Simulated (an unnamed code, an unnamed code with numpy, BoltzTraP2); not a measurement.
# GaP: band edges, effective masses and transport, part 3 of 4

Wanted: the gap, valleys, effective masses and constant-relaxation-time transport of GaP.

unnamed code; DFT LDA, scalar-relativistic, plane waves, PAW.

So far, gap on the ground-state mesh (eV): step 2 (a first look on a coarse mesh) 1.19; step 3 (relaxing cell and atoms, k-mesh 9×9×4, smearing width 0.02 eV) 1.29; step 8 (k-mesh 9×9×4, smearing width 0.01 eV, other band count) 1.29.

### 9. Boltzmann transport at constant relaxation time

The bands are interpolated by star functions and summed on a fine mesh. With rigid bands and one relaxation time τ, the Seebeck coefficient is free of τ and the conductivities scale with it.

This step: DFT LDA, scalar-relativistic, plane waves, PAW (unnamed code with numpy post-processing).

Numbers from this step:

```yaml
hole_density_of_states_mass_at_300_k: 0.979 m_e, all valleys
electron_density_of_states_mass_at_300_k: 1.42 m_e, all valleys; rough where light
gap_used: 1.286 eV
```

Rigid bands, constant relaxation time; rows that the mesh does not resolve are left out; y agrees with x. Transport, by row, the first 40 of 47 rows:

```
T (K)  doping (cm^-3, + holes)  mu - E_VBM (eV)  S x (uV/K)  S z (uV/K)  sigma/tau x (1/(Ω m s))  sigma/tau z (1/(Ω m s))  kappa_e/tau x (W/(m K s))  kappa_e/tau z (W/(m K s))  S² sigma/tau x (W/(m K² s))  S² sigma/tau z (W/(m K² s))  R_H, B along z (cm³/C)  Lorenz number (1e-8 V²/K²)  conductivity mass (m_e)  minority/majority carriers  mean S with tau ~ 1/DOS (uV/K)
  300                 -1.00e21            1.445       -76.8       -43.1                  9.56e19                  7.22e19                    6.21e14                    4.48e14                      5.64e11                      1.34e11                -0.00318                        2.14                    0.321                    1.30e-26                           -47.9
  300                 -3.00e20            1.363      -143.7      -111.5                  2.90e19                  3.14e19                    1.84e14                    1.62e14                      5.99e11                      3.90e11                 -0.0124                        1.97                    0.284                    1.00e-24                           -88.2
  300                 -3.00e19             1.28      -313.9        -290                  2.98e18                  3.72e18                    1.84e13                    1.71e13                      2.93e11                      3.13e11                  -0.145                        1.86                    0.262                    2.60e-22                          -228.5
  300                 -1.00e19            1.249        -405      -382.9                  9.98e17                  1.26e18                    6.18e12                    5.73e12                      1.64e11                      1.84e11                  -0.444                        1.85                     0.26                    2.50e-21                          -312.8
  300                 -3.00e18            1.218      -507.3        -486                  3.00e17                  3.78e17                    1.86e12                    1.72e12                      7.73e10                      8.94e10                   -1.49                        1.85                    0.259                    2.80e-20                          -412.2
  300                 -1.00e18            1.189      -601.5      -580.5                  1.00e17                  1.26e17                    6.21e11                    5.74e11                      3.62e10                      4.25e10                    -4.5                        1.85                    0.259                    2.60e-19                          -505.6
  300                 -1.00e17            1.129      -799.8      -778.8                  1.00e16                  1.26e16                    6.22e10                    5.74e10                       6.41e9                       7.66e9                     -45                        1.85                    0.259                    2.60e-17                          -703.3
  300                  1.00e17            0.142       687.6       684.1                  5.17e15                  3.11e15                    2.78e10                    1.82e10                       2.44e9                       1.46e9                     133                        1.83                    0.629                    2.60e-17                           642.2
  300                  1.00e18           0.0821       489.4       486.1                  5.17e16                  3.11e16                    2.78e11                    1.83e11                      1.24e10                       7.35e9                    13.2                        1.83                    0.628                    2.60e-19                           444.2
  300                  3.00e18           0.0529       395.2       392.3                  1.55e17                  9.32e16                    8.38e11                    5.50e11                      2.42e10                      1.43e10                    4.39                        1.84                    0.628                    2.80e-20                           350.3
  300                  1.00e19           0.0191       293.1       291.4                  5.19e17                  3.09e17                    2.83e12                    1.85e12                      4.46e10                      2.63e10                     1.3                        1.86                    0.628                    2.20e-21                           249.3
  300                  3.00e19          -0.0168       203.4       204.7                  1.56e18                  9.20e17                    8.80e12                    5.72e12                      6.46e10                      3.86e10                   0.416                        1.92                    0.627                    1.90e-22                           162.2
  300                  1.00e20          -0.0726       116.3       124.2                  5.14e18                  3.05e18                    3.14e13                    2.03e13                      6.95e10                      4.70e10                   0.112                        2.08                    0.634                    6.40e-24                            82.2
  300                  3.00e20          -0.1603        61.6        74.8                  1.41e19                  9.36e18                    9.78e13                    6.86e13                      5.37e10                      5.23e10                  0.0302                        2.34                    0.674                    7.20e-26                            35.1
  300                  1.00e21          -0.3315        37.1        43.5                  4.14e19                  3.62e19                    3.01e14                    2.58e14                      5.68e10                      6.86e10                 0.00774                        2.41                    0.711                    2.90e-29                            20.6
  600                 -1.00e21            1.431      -128.9       -89.7                  9.43e19                  6.40e19                    1.08e15                    6.94e14                      1.57e12                      5.15e11                -0.00315                        1.88                    0.335                    6.60e-14                           -93.7
  600                 -3.00e20            1.329        -219      -175.6                  2.87e19                  2.46e19                    3.15e14                    2.17e14                      1.37e12                      7.59e11                 -0.0114                        1.72                    0.309                    1.60e-12                          -162.3
  600                 -1.00e20             1.26        -308        -265                  9.61e18                  8.91e18                    1.05e14                    7.32e13                      9.12e11                      6.26e11                 -0.0356                        1.67                      0.3                    1.80e-11                          -241.9
  600                 -3.00e19            1.193      -409.4      -366.9                  2.89e18                  2.76e18                    3.14e13                    2.21e13                      4.85e11                      3.71e11                  -0.121                        1.66                    0.297                    2.20e-10                          -338.9
  600                 -1.00e19            1.135      -503.4        -461                  9.64e17                  9.27e17                    1.05e13                    7.36e12                      2.44e11                      1.97e11                  -0.365                        1.65                    0.296                     2.00e-9                          -431.4
  600                 -3.00e18            1.073      -606.9      -564.5                  2.89e17                  2.79e17                    3.14e12                    2.21e12                      1.07e11                      8.89e10                   -1.22                        1.65                    0.296                     2.30e-8                          -534.4
  600                 -1.00e18            1.016      -701.5      -659.2                  9.65e16                  9.30e16                    1.05e12                    7.36e11                      4.75e10                      4.04e10                   -3.66                        1.65                    0.296                     2.10e-7                          -628.8
  600                 -1.00e17           0.8966      -899.8      -857.5                  9.65e15                  9.31e15                    1.05e11                    7.39e10                       7.81e9                       6.85e9                   -36.6                        1.66                    0.296                     2.10e-5                            -827
  600                  1.00e17           0.3385       775.7       790.5                  4.97e15                  3.12e15                    5.56e10                    4.21e10                       2.99e9                       1.95e9                     111                        1.96                    0.647                     2.10e-5                           725.9
  600                  1.00e18           0.2192       577.4       592.4                  4.97e16                  3.12e16                    5.49e11                    4.13e11                      1.66e10                      1.10e10                    11.1                        1.93                    0.647                     2.00e-7                           527.7
  600                  3.00e18           0.1619         483       498.1                  1.49e17                  9.37e16                    1.65e12                    1.24e12                      3.47e10                      2.32e10                     3.7                        1.93                    0.648                     2.20e-8                           433.3
  600                  1.00e19           0.0979         380       395.5                  4.96e17                  3.12e17                    5.52e12                    4.16e12                      7.16e10                      4.89e10                     1.1                        1.94                    0.648                     2.00e-9                           330.7
  600                  3.00e19            0.036       287.6       304.2                  1.48e18                  9.38e17                    1.67e13                    1.26e13                      1.22e11                      8.68e10                   0.361                        1.97                    0.651                    2.00e-10                           239.1
  600                  1.00e20          -0.0434         192       211.1                  4.84e18                  3.15e18                    5.76e13                    4.34e13                      1.78e11                      1.40e11                   0.102                        2.06                    0.659                    1.30e-11                           145.6
  600                  3.00e20          -0.1441       119.8         141                  1.37e19                  9.77e18                    1.80e14                    1.39e14                      1.97e11                      1.94e11                  0.0296                        2.24                    0.682                    6.00e-13                            77.2
  600                  1.00e21          -0.3229          71        82.6                  4.14e19                  3.63e19                    5.82e14                    5.03e14                      2.09e11                      2.48e11                 0.00783                        2.33                     0.71                    5.70e-15                            40.6
  900                 -1.00e21            1.407      -164.8      -129.1                  9.26e19                  5.75e19                    1.46e15                    9.17e14                      2.51e12                      9.58e11                -0.00316                        1.76                    0.348                     1.80e-9                          -128.6
  900                 -3.00e20            1.279      -261.9      -220.1                  2.82e19                  2.04e19                    4.27e14                    2.75e14                      1.93e12                      9.91e11                  -0.011                        1.63                     0.33                     3.10e-8                          -212.5
  900                 -1.00e20            1.184      -354.3      -311.3                  9.42e18                  7.20e18                    1.41e14                    9.17e13                      1.18e12                      6.98e11                 -0.0335                         1.6                    0.324                     3.10e-7                          -299.5
  900                 -3.00e19            1.087      -457.1      -413.9                  2.83e18                  2.21e18                    4.23e13                    2.75e13                      5.92e11                      3.78e11                  -0.112                        1.58                    0.322                     3.60e-6                          -400.2
  900                 -1.00e19            1.001      -551.5      -508.2                  9.44e17                  7.40e17                    1.42e13                    9.20e12                      2.87e11                      1.91e11                  -0.338                        1.59                    0.322                     3.30e-5                          -493.8
  900                 -3.00e18           0.9071      -654.8      -611.5                  2.84e17                  2.22e17                    4.40e12                    2.86e12                      1.22e11                      8.32e10                   -1.13                        1.64                    0.321                     3.70e-4                          -596.2
  900                 -1.00e18            0.822      -746.5      -703.5                  9.49e16                  7.45e16                    1.91e12                    1.26e12                      5.29e10                      3.69e10                   -3.35                        2.14                    0.321                      0.0033                          -681.9
  900                 -1.00e17           0.6614        -751        -729                  1.32e16                  1.02e16                    3.77e12                    2.57e12                       7.44e9                       5.44e9                   -18.6                        30.7                        -                        0.21                          -411.7
  900                  1.00e17             0.54         259       237.2                  8.44e15                  6.06e15                    5.72e12                    4.23e12                       5.66e8                       3.41e8                      28                        75.9                        -                        0.21                           563.4
```

Mean of the diagonal. The Seebeck coefficient by p-type doping:

```
p-type doping (cm^-3)  300 K (μV/K)  600 K (μV/K)  900 K (μV/K)
               1.0e17           686           781           252
               1.0e18           488           582           631
               3.0e18           394           488           548
               1.0e19           293           385           446
               3.0e19           204           293           353
               1.0e20           119           198           255
               3.0e20            66           127           175
               1.0e21          39.2          74.9           106
```

The density of states has structure finer than the step of the table below, so its rows give means over 0.2 eV, whole bins alone (the curve runs from -1.5 to 2.78 eV). Peaks (eV: height): -1.46: 2.33, 2.38: 2.78, 2.64: 2.71.

Density of states against energy, zero at the valence-band maximum; means over each step:

```
energy (eV)  density of states (states/eV/cell)
       -1.4                                2.16
       -1.2                                1.63
       -1.0                                1.19
       -0.8                               0.917
       -0.6                               0.675
       -0.4                               0.490
       -0.2                               0.269
        0.0                              0.0535
        0.2                                   0
        0.4                                   0
        0.6                                   0
        0.8                                   0
        1.0                                   0
        1.2                             0.00195
        1.4                               0.641
        1.6                                1.06
        1.8                                1.28
        2.0                                1.61
        2.2                                2.13
        2.4                                2.55
        2.6                                2.43
```

The hot, lightly doped rows show conduction by both carriers. Its onset is set by the gap, which a semilocal level does not get right.

Settings: bands on 18×18×10 points, 1429 star functions (5 a point), sums on 108×108×55; no shift of the gap.

The thermal density-of-states mass of electrons, 1.4 mₑ, differs from 0.26 mₑ from the curvature and the valley count: further valleys within a few kT add their states.

Measured cost of this study's runs, whether or not they are used above (unnamed code, LDA, GaP, 4 atoms, cutoff 420 eV), all on 2 threads of Arm Neoverse V2, shared host:

| run | k-mesh | dense mesh | runs | wall time |
| --- | --- | --- | --- | --- |
| SCF | 6×6×4 | – | 1 | 1.7 s |
| cell relaxation | 9×9×4 | – | 2 | 7.2 to 17 s each |
| SCF, dense-mesh levels and bands, from a saved state | 9×9×4 | 18×18×10 | 1 | 24 s |
| SCF and states at listed k-points, from a saved state | 9×9×4 | – | 3 | 5.1 to 21 s each |

(Continued in part 4 of 4.)

[Launcher and loader lines and one remark on files are left out of these logs.]

[Logs are printed without paths, hosts, clocks, repeated set-up lines and the standing remarks that a program may print on its own settings, such as how far it seeks lower states.]

[Hosts, paths, dates, database ids (printed as entryN), source tags and the programs' standing remarks are cut or masked in the printed files.]
